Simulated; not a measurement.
# Monolayer CuS2: surface electronic structure, part 2 of 3

Wanted: the bands by layer, the work function or ionisation potential, and valence spectra of monolayer CuS2.

DFT, PBEsol, plane-wave PAW, default files, scalar-relativistic.

So far, work function, upper face (eV): step 3 (relaxation) 4.91.

## 4. Layer-resolved bands, DOS and potential

The main run: bands along the zone's path, the projected DOS and the planar potential.

File input.yaml:

```yaml
crystal:
  lattice:
    - [5.4733419541, 0.0, 0.0]
    - [0.0, 5.5643421897, 0.0]
    - [0.0, 0.0, 16.033161339]
  atoms:
    - { symbol: S, position: [0.6178157374, 0.3792159629, 0.5275670664] }
    - { symbol: S, position: [0.8821842626, 0.8792159629, 0.5275670664] }
    - { symbol: Cu, position: [0.0, 0.5, 0.5] }
    - { symbol: Cu, position: [0.5, 0.0, 0.5] }
    - { symbol: S, position: [0.1178157374, 0.1207840371, 0.4724329336] }
    - { symbol: S, position: [0.3821842626, 0.6207840371, 0.4724329336] }
kpoints:
  mp_grid: { grid: [8, 8, 1] }
scf:
  occupations: { method: fermi_dirac, width: 0.05 }
  n_extra_bands: 9
hamiltonian:
  xc: pbesol
  pseudopotentials: { kind: paw }
output:
  forces: true
  write_potential: true
  volumetric_format: []
  efg: { contact_densities: true }
  dos:
    projected: true
    de: 0.05
    e_range: [-30, 12]
    method: { smearing: { sigma: 0.15, scheme: gaussian } }
  eigenstates:
    kpoints:
      - [0.5, 0.0, 0.0]
      - [0.45833333, 0.0, 0.0]
      - [0.41666667, 0.0, 0.0]
      - [0.375, 0.0, 0.0]
      - [0.33333333, 0.0, 0.0]
      - [0.29166667, 0.0, 0.0]
      # [... 40 more points ...]
      - [0.5, 0.08333333, 0.0]
      - [0.5, 0.04166667, 0.0]
    e_range: [-8.0, 4.0]
    unfold:
      supercell_matrix: [[1, 0, 0], [0, 1, 0], [0, 0, 1]]
      layers:
        axis: 3
        edges: [0.22295, 0.441247, 0.462578, 0.537422, 0.558752, 0.777049]
```

Started as:

```console
$ dft run input.yaml --threads 4 --pin off --max-ram 12288MiB --backend cpu --events-out ev --progress --plain --runs-dir out
```

Numbers of over 12 decimals in the logs are rounded to 6 here.

Output:

```text
[...]
Crystal: 6 atoms, lattice volume = 488.299 Å³
Basis set: ecut = 420 eV, 9549 PW (Γ), exchange–correlation on 80×80×216 points (8 copies of the dense FFT grid, shifted against one another)
Bands: 40, of which v1, the nominal top of the filled ones, is band 31 counted from 1 (30 counted from 0)
Symmetry: 4 space group operations
[...]
k-points: 25 of 64
[...]
SCF iter   1: F=—  HF=-16717.192388 eV  |F-HF|=—  |Δ(HF+E_count)|=         —  Δρ=2.92e-3  dr2=2.33e-2  ethr=1.77e-3  ⟨swp⟩=8.6  Hψ=5179  notcnv=0  defer=8
[...]
SCF iter   9: F=-16717.188025 eV  HF=-16717.188024 eV  |F-HF|=1.60e-6  |Δ(HF+E_count)|=   3.31e-6  Δρ=2.73e-6  dr2=2.85e-8  ethr=1.61e-10  ⟨swp⟩=19.6  Hψ=8840  notcnv=0
SCF 1 converged in 9 iterations: F = -16717.188025 eV  dr2 = 2.85e-8
[...]
NSCF: frozen V_eff on 48 k-points
WARN: The input density's exchange-correlation potential varies sharply where the density is thin. Do not read a vacuum level from v_tot or v_xc, or from such a field of the output density. On a cell that repeats whose density bears no net charge and no dipole along the vacuum's axis use v_es (v_loc + v_h of the components); under efield.dipole_correction with no amplitude use v_es + v_field, which holds any external [...]
SCF converged after 9 iterations
Free energy (F): -16717.188025 eV
[...]
Internal energy: -16717.138666 eV  (E = F + TS)
E sigma→0 (E₀):  -16717.163346 eV
Entropy (-TS):   -0.049359 eV (-8.227 meV/atom)
Fermi energy:    -1.992861 eV
[...]
--- Forces (eV/Å), atoms counted from 1 ---
  atom   1  S      0.00593523    -0.00320034     0.01934884
  atom   2  S     -0.00593523    -0.00320034     0.01934884
  atom   3  Cu    -0.00000000     0.00000000     0.00000000
  atom   4  Cu     0.00000000     0.00000000     0.00000000
  atom   5  S      0.00593523     0.00320034    -0.01934884
  atom   6  S     -0.00593523     0.00320034    -0.01934884
  max |Σ_I F_I| component: 6.94e-18 eV/Å
--- PAW observables at the nuclei: V_zz in 10²¹ V/m², potentials from the cell's mean, atoms counted from 1 ---
  atom   1  S  V_zz =   +19.374800   η = 0.7504   by run symmetry: allowed
            electrostatic potential = -1621.847093 V   contact ρ = 19704.037175 e/Å³
  atom   2  S  V_zz =   +19.374800   η = 0.7504   by run symmetry: allowed
            electrostatic potential = -1621.847093 V   contact ρ = 19704.037175 e/Å³
  atom   3  Cu V_zz =    +1.759730   η = 0.6384   by run symmetry: allowed
            electrostatic potential = -3742.661661 V   contact ρ = 147252.881965 e/Å³
  atom   4  Cu V_zz =    +1.759730   η = 0.6384   by run symmetry: allowed
            electrostatic potential = -3742.661661 V   contact ρ = 147252.881965 e/Å³
  atom   5  S  V_zz =   +19.374800   η = 0.7504   by run symmetry: allowed
            electrostatic potential = -1621.847093 V   contact ρ = 19704.037175 e/Å³
  atom   6  S  V_zz =   +19.374800   η = 0.7504   by run symmetry: allowed
            electrostatic potential = -1621.847093 V   contact ρ = 19704.037175 e/Å³
--- Band table (eV; the first three rows and the last of 25) ---
  k-point 0: bands = [... 27 lower, -4.5568, -3.9514, -2.9809, -1.9225, -0.2152, 0.4953, 0.5447, 1.6451, ... 5 higher]
  k-point 1: bands = [... 27 lower, -4.5589, -3.9408, -2.9896, -1.9689, -0.5742, 0.3948, 0.5414, 1.7207, ... 5 higher]
  k-point 2: bands = [... 27 lower, -4.5681, -3.8706, -2.9883, -2.0442, -1.2750, 0.1632, 0.4019, 1.7486, ... 5 higher]
  k-point 24: bands = [... 27 lower, -4.5593, -3.3455, -3.3455, -3.0723, -3.0723, 1.0736, 1.0736, 1.8024, ... 5 higher]
```

Wall time 24 s (4 threads of Arm Neoverse V1, shared host); peak memory 1.1 GiB; 91 s of CPU time.

This step gave:

| Quantity | Value |
| --- | --- |
| free energy | -16717.1880 eV |
| energy at zero smearing | -16717.1633 eV |
| smearing term TS | 0.04936 eV |
| Fermi energy | -1.993 eV |
| zero of energy | Fermi level |
| share of occupied states in no projected shell | 0.0111 of the occupied states in the window |
| DOS at the Fermi level | 5.581 states/eV/cell |
| work function, upper face | 4.905 eV |
| work function, lower face | 4.905 eV |

A(k,E), total over k along the path and E. Zero: Fermi level.

Ten even steps from '0' (0.0 eV⁻¹) to '9' (9.4 eV⁻¹), each cell a mean:
```
442000111000133430000000000134
000011000100000000000000000000
000110000010000000000000000000
012000000001100000000000000000
322122222212344321000000001333
000000000000000013430000132000
012211111111110000013324200000
310000000000013443100364333433
011111111111210000244201100000
000011111110000000122000000000
787654444457888998866898778777
555667666666544445578979865555
664556788764444455774444475556
333323323444323442000000012332
123442100000245442100000133421
333333222244554433433333210123
432112444323310013443222343444
001121222220000000001222100000
000001222200000000000110000000
000123212232000000244333431000
433310000002333343200000002434
000000000000000000000000000000
```
Columns: k along the path (Å⁻¹) from 0 to 2.28; rows upwards: E (eV) from -7.7 to 2.03.

A(k,E), top over k along the path and E. Zero: Fermi level.

Ten even steps from '0' (0.00 eV⁻¹) to '9' (0.75 eV⁻¹), each cell a mean:
```
775100121001367761000000000267
000012001200000000000000000000
000110000020000000000000000000
011000000001100000000000000000
332222223322344421000000002343
000000000000000023440000142000
034544444444441000013313200000
620001111111127876201698576766
022211111112320001587311210000
000011111110000000122000000000
555433222235555665545786656555
212233322332111111133323322222
432223466422222233421000133233
345444444555322321000000002333
124553111001368763211001255521
432123101245553335665555411123
532001455322210012343323344445
001221121110000000001222100000
000000222100000000000010000000
000022111122000000133222331000
333210000001333333100000002333
000000000000000000000000000000
```
Columns: k along the path (Å⁻¹) from 0 to 2.28; rows upwards: E (eV) from -7.7 to 2.03.

A(k,E), middle over k along the path and E. Zero: Fermi level.

Ten even steps from '_' (0.0 eV⁻¹) to '@' (7.1 eV⁻¹), each cell a mean:
```
::::..______......______..::::::::______________________::::
__________..______..________________________________________
______....__________..______________________________________
__..::________________..____________________________________
--::....................::------::..________________..------
________________________________..::==--________..--::______
__..........................__________..----::==::__________
--..________________________::----::..____::==--::::::--::--
__..........................________::----..____..__________
________..............______________..::::__________________
##%%##**++==========++##%%%%%%@@@@%%%%****%%@@######%%######
++++**######**##**######**++++++++++++##@@@@%%@@%%##****++++
****++++****%%@@@@%%##++++++====++**%%%%++++====++##**++++**
::----::::::::::::------::::------::______________..::--::::
....::----..____________..--==--::....__________..::----::..
------------::::::::--==========--::::::::::::::::______..--
--::......::--------::::--..____::------::::..::::----------
______........::::....____________________........__________
____________::::::..______________________....______________
______..::--......::--::____________..----------==--..______
------::..____________::------------..______________::------
____________________________________________________________
```
Columns: k along the path (Å⁻¹) from 0 to 2.28; rows upwards: E (eV) from -7.7 to 2.03.

Peaks of A(k,E) at the labelled points: for each region the eleven nearest the zero at most, each over 6 % of that point's highest, and the highest may be left out; weight and spread sum the levels within three half widths or 0.3 eV, so near peaks share levels. Peaks of the spectral function, the first 40 of 122 rows:

```tsv
point	weight on	E (eV)	A (1/eV)	weight near the peak	rms spread of levels (eV)
X	total	-7.18	12.76	2	0
X	total	-5.18	12.41	2	0
X	total	-4.66	12.57	2	0
X	total	-3.78	13.08	2	0
X	total	-3.4	13.96	4	0.091
X	total	-3.22	13.91	4	0.091
X	total	-2.72	17.21	4	0.038
X	total	-2.66	17.19	4	0.038
X	total	-1.24	12.6	2	0
X	total	0.22	12.74	2	0
X	total	1.9	12.72	2	0
X	top	-7.18	0.803	0.126	0
X	top	-5.18	1.223	0.198	0
X	top	-4.66	1.057	0.168	0
X	top	-3.78	1.182	0.184	0
X	top	-3.4	0.578	0.13	0.088
X	top	-3.22	0.365	0.13	0.088
X	top	-2.72	0.991	0.228	0.037
X	top	-2.66	0.97	0.228	0.037
X	top	-1.24	1.735	0.276	0
X	top	0.22	1.115	0.175	0
X	top	1.9	1.769	0.278	0
X	middle	-7.18	8.674	1.36	0
X	middle	-5.18	7.911	1.273	0
X	middle	-4.66	8.487	1.351	0
X	middle	-3.78	8.477	1.285	0
X	middle	-3.4	11.62	3.398	0.091
X	middle	-3.22	11.93	3.398	0.091
X	middle	-2.72	12.74	2.998	0.037
X	middle	-2.66	13.06	2.998	0.037
X	middle	-1.24	7.306	1.158	0
X	middle	0.22	8.721	1.37	0
X	middle	1.9	6.573	1.033	0
Γ	total	-3.44	10.09	5	0.141
Γ	total	-3.34	13.74	5	0.146
Γ	total	-3.08	13.47	4	0.128
Γ	total	-2.78	7.214	2	0.106
Γ	total	-2.56	6.936	2	0.106
Γ	total	-1.96	6.523	1	0
Γ	total	-0.98	6.281	1	0
```

The DOS has structure finer than the step of the table below, so its rows give means over 1 eV, whole bins alone (the curve runs from -18.0 to 5.28 eV). Peaks (eV: height): total -11.7: 8.05, -4.6: 8.84, -3.2: 15.8, -2.7: 16.9; Cu 3d -4.6: 2.93, -3.1: 13.0, -2.7: 13.3; S 3p -7.0: 4.50, -4.6: 5.53, -1.0: 3.33, 0.0: 3.91; S 3s -15.5: 4.11, -11.7: 6.48; Cu 4s -11.9: 0.416, -7.0: 0.386, -2.6: 0.596, 3.8: 1.60.

* holds the states left over by the projection beside any projected weight of its own. Table of DOS by E, zero at the Fermi level; means over each step; values in states/eV/cell:

```tsv
E (eV)	total	Cu 3d	S 3p	S 3s	Cu 4s	Cu 4p*
-17	5.0e-4	0	3.3e-5	3.6e-4	9.4e-5	0
-16	2.23	0.0221	0.217	1.76	0.217	6.4e-4
-15	1.77	0.0347	0.233	1.47	0.0250	6.1e-4
-14	0	0	0	0	0	0
-13	4.0e-4	2.2e-5	5.4e-5	2.7e-4	4.8e-5	0
-12	3.76	0.140	0.448	2.93	0.219	0.0179
-11	0.244	0.00509	0.0279	0.204	0.00518	0.00168
-10	0	0	0	0	0	0
-9	0	0	0	0	0	0
-8	0.00115	8.4e-5	9.5e-4	1.9e-5	9.0e-5	1.4e-5
-7	3.22	0.390	2.47	0.108	0.213	0.0382
-6	2.19	0.427	1.46	0.122	0.153	0.0291
-5	5.75	1.94	3.51	0.157	0.0842	0.0699
-4	5.64	2.75	2.64	0.118	0.0515	0.0782
-3	13.8	11.0	2.36	0.0862	0.210	0.111
-2	3.21	1.64	1.34	0.122	0.0559	0.0521
-1	2.66	0.508	1.97	0.0671	0.0310	0.0844
0	2.84	0.694	1.94	0.0952	0.0265	0.0859
1	0.604	0.139	0.411	0.0181	0.00594	0.0306
2	2.64	0.0891	1.80	0.267	0.111	0.369
3	1.56	0.0414	1.12	0.0990	0.0416	0.258
4	4.37	0.0297	0.496	0.158	0.887	2.80
```

This run's widths, added to any smearing of the DOS itself: Gaussian 0.1 eV, Lorentzian 0.05 eV plus 0.03 an eV of depth. The intensity by binding energy, zero at the Fermi level; values in % of the maximum within 13 eV:

```tsv
binding energy (eV)	21.2 eV	40.8 eV	900 eV	1486.7 eV	8047.8 eV
-1	0.477	0.286	0.321	0.352	0.216
0	22.9	8.01	9.92	11.2	6.76
1	33.6	9.86	12.8	14.7	8.99
2	24.9	16.2	17.8	19.3	11.2
3	87.6	88.7	88.7	88.7	25.3
4	39.7	20.8	23.2	24.9	11.7
5	47.9	22.2	25.5	27.8	14.4
6	16.8	5.66	7.40	8.86	8.25
7	33.5	7.64	11.1	13.7	12.6
8	1.62	0.560	0.781	0.992	1.16
9	0.571	0.309	0.479	0.687	1.19
10	0.318	0.329	0.631	1.04	2.32
11	-	1.07	2.51	4.52	11.4
12	-	6.84	16.4	29.9	76.4
13	-	0.559	1.30	2.32	5.84
14	-	0.450	1.08	1.95	4.93
15	-	2.95	7.44	13.7	35.2
16	-	3.45	9.03	16.9	44.9
17	-	0.398	0.999	1.84	4.81
18	-	0.148	0.352	0.635	1.61
```

Maxima picked by a test of local sharpness, so broad peaks and shoulders can be missing; peaks within 0.45 eV of a curve's cut are left out. Valence peaks, by row, the first 40 of 43 rows:

```tsv
photon energy (eV)	binding energy (eV)	height (% of the maximum within 13 eV)	main shell	its share (%)
21.2	6.95	34.42	S 3p	90.6
21.2	4.65	61.68	S 3p	72.93
21.2	3.2	99.74	Cu 3d	75.34
21.2	2.7	100	Cu 3d	73.03
21.2	1.9	29.45	S 3p	58.97
21.2	1.05	35.2	S 3p	85.26
21.2	0.1	33.93	S 3p	80.43
40.8	15.5	5.572	S 3s	85.99
40.8	11.8	8.782	S 3s	76.83
40.8	6.85	8.27	Cu 3d	53.98
40.8	4.7	27.01	Cu 3d	79.62
40.8	3.2	100	Cu 3d	96.94
40.8	2.75	97.64	Cu 3d	96.7
40.8	1.9	18.04	Cu 3d	86.07
40.8	1.05	10.27	Cu 3d	64.23
40.8	0.1	11.91	Cu 3d	71.12
900	15.5	14.47	S 3s	91.48
900	11.8	21.37	S 3s	87.23
900	6.9	11.73	S 3p	54.42
900	4.7	31.23	Cu 3d	66.92
900	3.2	100	Cu 3d	94.21
900	2.7	98.27	Cu 3d	93.18
900	1.9	20.15	Cu 3d	74.91
900	1.05	13.29	Cu 3d	48.22
900	0.1	14.77	Cu 3d	55.77
1487	15.5	26.94	S 3s	93.98
1487	11.75	39.02	S 3s	91.63
1487	6.9	14.38	S 3p	55.23
1487	4.7	34.05	Cu 3d	60.17
1487	3.2	100	Cu 3d	92.34
1487	2.7	99	Cu 3d	90.65
1487	1.9	22.05	Cu 3d	67.08
1487	1.05	15.28	S 3p	50.82
1487	0.1	16.77	Cu 3d	48.13
8048	15.5	70.31	S 3s	96.49
8048	11.75	100	S 3s	95.84
8048	6.9	13.2	S 3p	33.49
8048	4.7	16.93	S 3p	38.1
8048	3.2	27.77	Cu 3d	74.09
8048	2.7	32.79	Cu 3d	60.97
```

From the Fermi level. Table of planar mean, electrostatic potential by z:

z (Å), planar mean, electrostatic potential (eV) and a bar from the least value:
```
      0.0        4.9 ##############################
      0.5        4.9 ##############################
      1.0        4.9 ##############################
      1.5        4.9 ##############################
      2.0        4.9 ##############################
      2.5        4.9 ##############################
      3.0        4.9 ##############################
      3.5        4.9 ##############################
      4.0        4.9 ##############################
      4.5        4.9 ##############################
      5.0        4.9 ##############################
      5.5        4.8 ##############################
      6.0        4.6 ##############################
      6.5        3.6 ############################
      7.0       -1.1 #####################
      7.5       -9.0 #########
      8.0      -14.9 
      8.5       -9.5 ########
      9.0       -1.6 ####################
      9.5        3.4 ############################
     10.0        4.6 ##############################
     10.5        4.8 ##############################
     11.0        4.9 ##############################
     11.5        4.9 ##############################
     12.0        4.9 ##############################
     12.5        4.9 ##############################
     13.0        4.9 ##############################
     13.5        4.9 ##############################
     14.0        4.9 ##############################
     14.5        4.9 ##############################
     15.0        4.9 ##############################
     15.5        4.9 ##############################
```

(Part 2 of 3 ends here.)

[Logs are printed without paths, hosts, clocks, repeated set-up lines and the standing remarks that a program may print on its own settings, such as how far it seeks lower states.]

[Hosts, paths, dates, database ids (printed as entryN), source tags and the programs' standing remarks are cut or masked in the printed files.]

[Maps of the electrostatic potential energy from the program leave out the sawtooth potential of an applied field or a dipole correction, so their vacuum need not be flat; work functions include it.]
